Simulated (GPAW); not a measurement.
## Collinear magnetic orders of LiFeP with GPAW

A self-consistent run ends on one state, which hangs on the start. Several orders of LiFeP are started in GPAW and their energies compared.

Program: GPAW 26.7.0. Level of theory: PBE; plane waves with GPAW's PAW setups, scalar-relativistic. Results are calculated unless marked as measured.

### 1. Starting point

Symmetry: P4/nmm, No. 129, tetragonal system. Conventional cell: a = 3.667 Å, b = 3.667 Å, c = 5.829 Å, α = 90.00°, β = 90.00°, γ = 90.00°. Li has 5 P at 2.63 to 2.72 Å and 4 Fe at 2.72 Å nearest. Nearest to Fe lie 4 P at 2.19 Å and 4 Fe at 2.59 Å and 4 Li at 2.72 Å. Nearest to P lie 4 Fe at 2.19 Å and 5 Li at 2.63 to 2.72 Å. Farther neighbours are not listed.

As a file:

```cif
data_structure
_symmetry_space_group_name_H-M 'P 1'
_symmetry_Int_Tables_number 1
_cell_length_a 3.6669
_cell_length_b 3.6669
_cell_length_c 5.8293
_cell_angle_alpha 90.000
_cell_angle_beta 90.000
_cell_angle_gamma 90.000
_cell_volume 78.38
loop_
_atom_site_label
_atom_site_type_symbol
_atom_site_fract_x
_atom_site_fract_y
_atom_site_fract_z
_atom_site_occupancy
Li1 Li 0.00000 0.50000 0.65454 1
Li2 Li 0.50000 0.00000 0.34546 1
Fe3 Fe 0.00000 0.00000 0.00000 1
Fe4 Fe 0.50000 0.50000 0.00000 1
P5 P 0.50000 0.00000 0.79579 1
P6 P 0.00000 0.50000 0.20421 1
```

The cell comes from a database of computed structures and need not be the stable phase.

### 2. Run 1 (ferro ++)

The parallel start comes first: it fits the smallest cell, keeps the most symmetry and shows whether parallel moments form.

order1.py reads:

```python
import json
import numpy as np
from ase import Atoms
from ase.parallel import paropen, parprint
from gpaw import GPAW

atoms = Atoms(['Li', 'Li', 'Fe', 'Fe', 'P', 'P'],
    cell=[[3.6669254, 0.0, 0.0],
         [0.0, 3.6669254, 0.0],
         [0.0, 0.0, 5.82930352]],
    scaled_positions=[[0.0, 0.5, 0.65453739],
         [0.5, 0.0, 0.34546261],
         [0.0, 0.0, 0.0],
         [0.5, 0.5, 0.0],
         [0.5, 0.0, 0.79578922],
         [0.0, 0.5, 0.20421078]],
    pbc=True,
    magmoms=[0.0, 0.0, 2.8, 2.8, 0.0, 0.0])
atoms.calc = GPAW(mode={'name': 'pw', 'ecut': 700},
    xc='PBE',
    kpts={'size': (8, 8, 8), 'gamma': True},
    occupations={'name': 'fermi-dirac', 'width': 0.05},
    convergence={'density': 1e-05, 'energy': 1e-05},
    maxiter=200,
    symmetry={'tolerance': 1e-4},
    txt='order1.txt')
e = atoms.get_potential_energy(force_consistent=True)
res = {'free_energy': e, 'energy_sigma0': atoms.get_potential_energy(), 'fermi_energy': atoms.calc.get_fermi_level()}
res['moments'] = atoms.get_magnetic_moments().tolist()
res['total'] = atoms.get_magnetic_moment()
parprint('site moments (muB):', np.round(res['moments'], 3))
parprint(f"total moment: {res['total']:.3f} muB")
parprint(f'free energy: {e:.6f} eV')
atoms.calc.write('order1.gpw')
with paropen('results.json', 'w') as f:
    json.dump(res, f)
```

Started as:

```sh
OMP_NUM_THREADS=1 mpirun -n 8 gpaw python order1.py > order1.log
```

The program printed:

```text
site moments (muB): [-0. -0.  0. -0. -0. -0.]
total moment: 0.000 muB
free energy: -36.422779 eV

--- order1.txt ---
Input parameters:
  mode=PW(ecut=700),
  convergence={'density': 1e-05, 'energy': 1e-05},
  kpts=MonkhorstPack(size=(8, 8, 8), gamma=True),
  maxiter=200,
  occupations=Occupations(name='fermi-dirac', width=0.05),
  symmetry=Symmetry(tolerance=0.0001),
  xc=XC(name='PBE')

Diagonalizing LCAO Hamiltonian
Converting LCAO to pw mode
   .--------.
  /|        |
 * |        |
 |Li P      |
 | |        |
 | |        |
 | |        |
 |P.-Li-----.
 |/    Fe  /
 Fe-------*

Atoms  # Å, Bohr magnetons
|   | symbol |        x |        y |        z |    initial magnetic moments |
|---|--------|----------|----------|----------|-----------------------------|
| 0 |     Li | 0.000000 | 1.833463 | 3.815497 | ( 0.0000,  0.0000,  0.0000) |
| 1 |     Li | 1.833463 | 0.000000 | 2.013806 | ( 0.0000,  0.0000,  0.0000) |
| 2 |     Fe | 0.000000 | 0.000000 | 0.000000 | ( 0.0000,  0.0000,  2.8000) |
| 3 |     Fe | 1.833463 | 1.833463 | 0.000000 | ( 0.0000,  0.0000,  2.8000) |
| 4 |      P | 1.833463 | 0.000000 | 4.638897 | ( 0.0000,  0.0000,  0.0000) |
| 5 |      P | 0.000000 | 1.833463 | 1.190407 | ( 0.0000,  0.0000,  0.0000) |

Unit cell  # Å
| periodic |        x |        y |        z |  lengths |    angles |
|----------|----------|----------|----------|----------|-----------|
|      yes | 3.666925 | 0.000000 | 0.000000 | 3.666925 | 90.000000 |
|      yes | 0.000000 | 3.666925 | 0.000000 | 3.666925 | 90.000000 |
|      yes | 0.000000 | 0.000000 | 5.829304 | 5.829304 | 90.000000 |

Number of symmetries: 8

BZ-sampling:
  Number of BZ points: 512
  Number of IBZ points: 75

  Monkhorst-Pack size: [8, 8, 8]
  Monkhorst-Pack shift: [0.0625, 0.0625, 0.0625]

K-points  # in reciprocal-cell coordinates
|     |                                coordinates |     weight |
|-----|--------------------------------------------|------------|
|   0 | (  0.00000000,   0.00000000,   0.00000000) | 0.00195312 |
|   1 | (  0.00000000,   0.00000000,   0.12500000) | 0.00390625 |
|   2 | (  0.00000000,   0.00000000,   0.25000000) | 0.00390625 |
|   3 | (  0.00000000,   0.00000000,   0.37500000) | 0.00390625 |
|   4 | (  0.00000000,   0.00000000,   0.50000000) | 0.00195312 |
|   5 | (  0.12500000,   0.00000000,   0.00000000) | 0.00781250 |
|   6 | (  0.12500000,   0.00000000,   0.12500000) | 0.01562500 |
|   7 | (  0.12500000,   0.00000000,   0.25000000) | 0.01562500 |
|   8 | (  0.12500000,   0.00000000,   0.37500000) | 0.01562500 |
|   9 | (  0.12500000,   0.00000000,   0.50000000) | 0.00781250 |
| ... |                                            |            |
|  74 | (  0.50000000,   0.50000000,   0.50000000) | 0.00195312 |

Plane wave coefficients: 3320
Cutoff: 700.0 eV

Spin-components: 2 (collinear spins)
Bands:           25
Projectors:      28
Spin-degeneracy: 1
Datatype:        complex128

Parallelization:
  kpt:    8
  domain: 1
  band:   1

Density:
  Valence electrons: 28.0
  Components: 2
  Grid points: [24 24 36]
  Charge: 0.0  # |e|

Potential:
  Grid points: [24 24 36]

species:
  Li:
    name:    Lithium
    Z:       3.0
    valence: 1
    core:    2
    charge:  0.0  # [|e|]
    compensation charges:
      type: gauss
      rc: 0.33  # [Å]
      lmax: 2
    cutoffs:
      filter: 1.91  # [Å]
      core: 2.55  # [Å]
    projectors
    | kind |    occ | energy [eV] | rcut [Å] |
    |------|--------|-------------|----------|
    |   2s |  1.000 |      -2.874 |    1.058 |
    |   2p |  0.000 |      -1.090 |    1.058 |
    |    s |        |      24.337 |    1.058 |

    Using partial waves for Li as LCAO basis

  Fe:
    name:    Iron
    Z:       26.0
    valence: 8
    core:    18
    charge:  0.0  # [|e|]
    compensation charges:
      type: gauss
      rc: 0.33  # [Å]
      lmax: 2
    cutoffs:
      filter: 2.06  # [Å]
      core: 2.67  # [Å]
    projectors
    | kind |    occ | energy [eV] | rcut [Å] |
    |------|--------|-------------|----------|
    |   4s |  2.000 |      -5.291 |    1.164 |
    |   4p |  0.000 |      -1.326 |    1.058 |
    |   3d |  6.000 |      -7.505 |    1.058 |
    |    s |        |      21.920 |    1.164 |
    |    p |        |      25.885 |    1.058 |
    |    d |        |      19.706 |    1.058 |

    Using partial waves for Fe as LCAO basis

  P:
    name:    Phosphorus
    Z:       15.0
    valence: 5
    core:    10
    charge:  0.0  # [|e|]
    compensation charges:
      type: gauss
      rc: 0.30  # [Å]
      lmax: 2
    cutoffs:
      filter: 1.69  # [Å]
      core: 1.81  # [Å]
    projectors
    | kind |    occ | energy [eV] | rcut [Å] |
    |------|--------|-------------|----------|
    |   3s |  2.000 |     -13.968 |    0.953 |
    |   3p |  3.000 |      -5.506 |    0.953 |
    |    s |        |      13.244 |    0.953 |
    |    p |        |      21.705 |    0.953 |
    |    d |        |       0.000 |    0.953 |

    Using partial waves for P as LCAO basis

Reference energy: -88250.312158  # eV

eigensolver:
  PPCG
  Converge bands: occupied
  niter=2

density mixing:
  MSR1-Mixer
  Pratt-step length: 0.05
  Maximum mixing coefficient: 0.75
  Old densities: 10
  SVD Regularization: 0.005
  Good broyden scale: 1.0
  Trust region scale: 1.0
  Backstep threshold: 4.0
  History deletion threshold: 6.0
  Fourier metric: weight=20.0, sigma=0.015

occupation numbers:
  Fermi-Dirac:
    width: 0.0500  # eV

poisson solver:
  ecut: 5600.0  # eV

xc functional:
  name: PBE with 2 nearest neighbor stencil

convergence criteria:
- Maximum integral of absolute [dens]ity change: 1e-05 electrons / valence electron
- Maximum [total energy] change in last 3 cyles: 1e-05 eV / valence electron
- Maximum integral of absolute [eigenst]ate change: 4e-08 eV^2 / valence electron
maximum number of iterations: 200

SCF iterations
|iter     |      energy | eigst |  dens |  magmom |
|---------|-------------|-------|-------|---------|
|iter:   1|       0s |  -35.367667 | +0.69 |       |  +5.6229|
|iter:   2|       3s |  -35.248956 | -1.05 | -0.72 |  +5.4710|
|iter:   3|       5s |  -35.878944 | -1.31 | -0.78 |  +4.0980|
|iter:   4|       8s |  -36.082771 | -1.40 | -0.82 |  +2.3867|
|iter:   5|      11s |  -36.306337 | -1.54 | -1.13 |  +0.3601|
|iter:   6|      13s |  -36.335221 | -2.65 | -1.33 |  +1.0728|
|iter:   7|      16s |  -36.414759 | -2.55 | -1.57 |  +0.9343|
|iter:   8|      19s |  -36.377908 | -2.63 | -1.44 |  +0.7671|
|iter:   9|      21s |  -36.402423 | -2.99 | -1.76 |  +0.4715|
|iter:  10|      24s |  -36.406412 | -2.96 | -1.77 |  +0.2930|
|iter:  11|      27s |  -36.408916 | -3.47 | -2.32 |  +0.1892|
|iter:  12|      29s |  -36.409526 | -4.02 | -2.72 |  +0.1072|
|iter:  13|      32s |  -36.409730 | -4.49 | -3.01 |  +0.0596|
|iter:  14|      35s |  -36.409772c| -5.31 | -3.28 |  +0.0349|
|iter:  15|      38s |  -36.409790c| -5.53 | -3.59 |  +0.0169|
|iter:  16|      40s |  -36.409798c| -5.36 | -3.90 |  -0.0056|
|iter:  17|      43s |  -36.409800c| -6.39 | -4.06 |  -0.0006|
|iter:  18|      46s |  -36.409800c| -7.52c| -4.45 |  -0.0019|
|iter:  19|      48s |  -36.409799c| -7.52c| -4.70 |  -0.0000|
|iter:  20|      50s |  -36.409799c| -8.15c| -5.13c|  +0.0003|

Converged in 20 steps
Energy contributions relative to reference atoms: (reference = -88250.312158)

Energy contributions:
  Kinetic:          41.780123
  Coulomb:         -35.495269
  Zero:              0.167258
  External:          0.000000
  Xc:              -42.848932
  Entropy:          -0.025959
  Spinorbit:         0.000000
  ----------------------------
  Free energy:     -36.422779
  Extrapolated:    -36.409799

dipole moment: (-20.930390, -20.930390, -28.422058)  # |e|*Ang

Total magnetic moment: (0.000000, 0.000000, 0.000346)

Local magnetic moments
|        x |        y |         z |
|----------|----------|-----------|
| 0.000000 | 0.000000 | -0.000001 |  # Li   0
| 0.000000 | 0.000000 | -0.000001 |  # Li   1
| 0.000000 | 0.000000 |  0.000405 |  # Fe   2
| 0.000000 | 0.000000 | -0.000039 |  # Fe   3
| 0.000000 | 0.000000 | -0.000010 |  # P    4
| 0.000000 | 0.000000 | -0.000010 |  # P    5

Fermi level: 6.749
Eigenvalues  # (at kpt = [0.000, 0.000, 0.000])
| band index |      eig [eV] | occ [0-1] |      eig [eV] | occ [0-1] |
|------------|---------------|-----------|---------------|-----------|
|          0 |        -5.836 |     1.000 |        -5.836 |     1.000 |
|        ... |               |           |               |           |
|          3 |         1.972 |     1.000 |         1.972 |     1.000 |
|          4 |         2.846 |     1.000 |         2.846 |     1.000 |
|          5 |         2.846 |     1.000 |         2.846 |     1.000 |
|          6 |         3.843 |     1.000 |         3.843 |     1.000 |
|          7 |         3.855 |     1.000 |         3.855 |     1.000 |
|          8 |         3.855 |     1.000 |         3.855 |     1.000 |
|          9 |         5.965 |     1.000 |         5.965 |     1.000 |
|         10 |         6.046 |     1.000 |         6.046 |     1.000 |
|         11 |         6.839 |     0.144 |         6.839 |     0.143 |
|         12 |         6.936 |     0.023 |         6.936 |     0.023 |
|         13 |         6.936 |     0.023 |         6.936 |     0.023 |
|         14 |         7.786 |     0.000 |         7.786 |     0.000 |
|         15 |         9.058 |     0.000 |         9.058 |     0.000 |
|         16 |        10.352 |     0.000 |        10.352 |     0.000 |
|         17 |        10.352 |     0.000 |        10.352 |     0.000 |
|         18 |        10.891 |     0.000 |        10.891 |     0.000 |
|        ... |               |           |               |           |
|         24 |        14.494 |     0.000 |        14.494 |     0.000 |

No gap
No difference between direct/indirect transitions
```

The job ended after 57 s (8 MPI ranks of Arm Neoverse V1, shared host; peak memory 1.9 GiB).

Spin moment in the augmentation sphere by atom:

| atom | spin moment in the augmentation sphere (μB) |
| --- | --- |
| Li1 | 0.0000 |
| Li2 | 0.0000 |
| Fe3 | 0.0004 |
| Fe4 | 0.0000 |
| P5 | 0.0000 |
| P6 | 0.0000 |

This step gave:

```yaml
final_state: non-magnetic
```

After 20 cycles the seed has died away: no moment is left.

(Continued in part 2 of 2.)

[Logs and program files are shortened in this print: banners, set-up blocks, solver, clock and traceback lines can be left out without a mark of their own.]

[Logs are printed without paths, hosts, clocks, repeated set-up lines and the standing remarks that a program may print on its own settings, such as how far it seeks lower states.]

[Hosts, paths, dates, database ids (printed as entryN), source tags and the programs' standing remarks are cut or masked in the printed files.]

[Where a cell is said to come from a database of computed structures, the database is the Materials Project.]
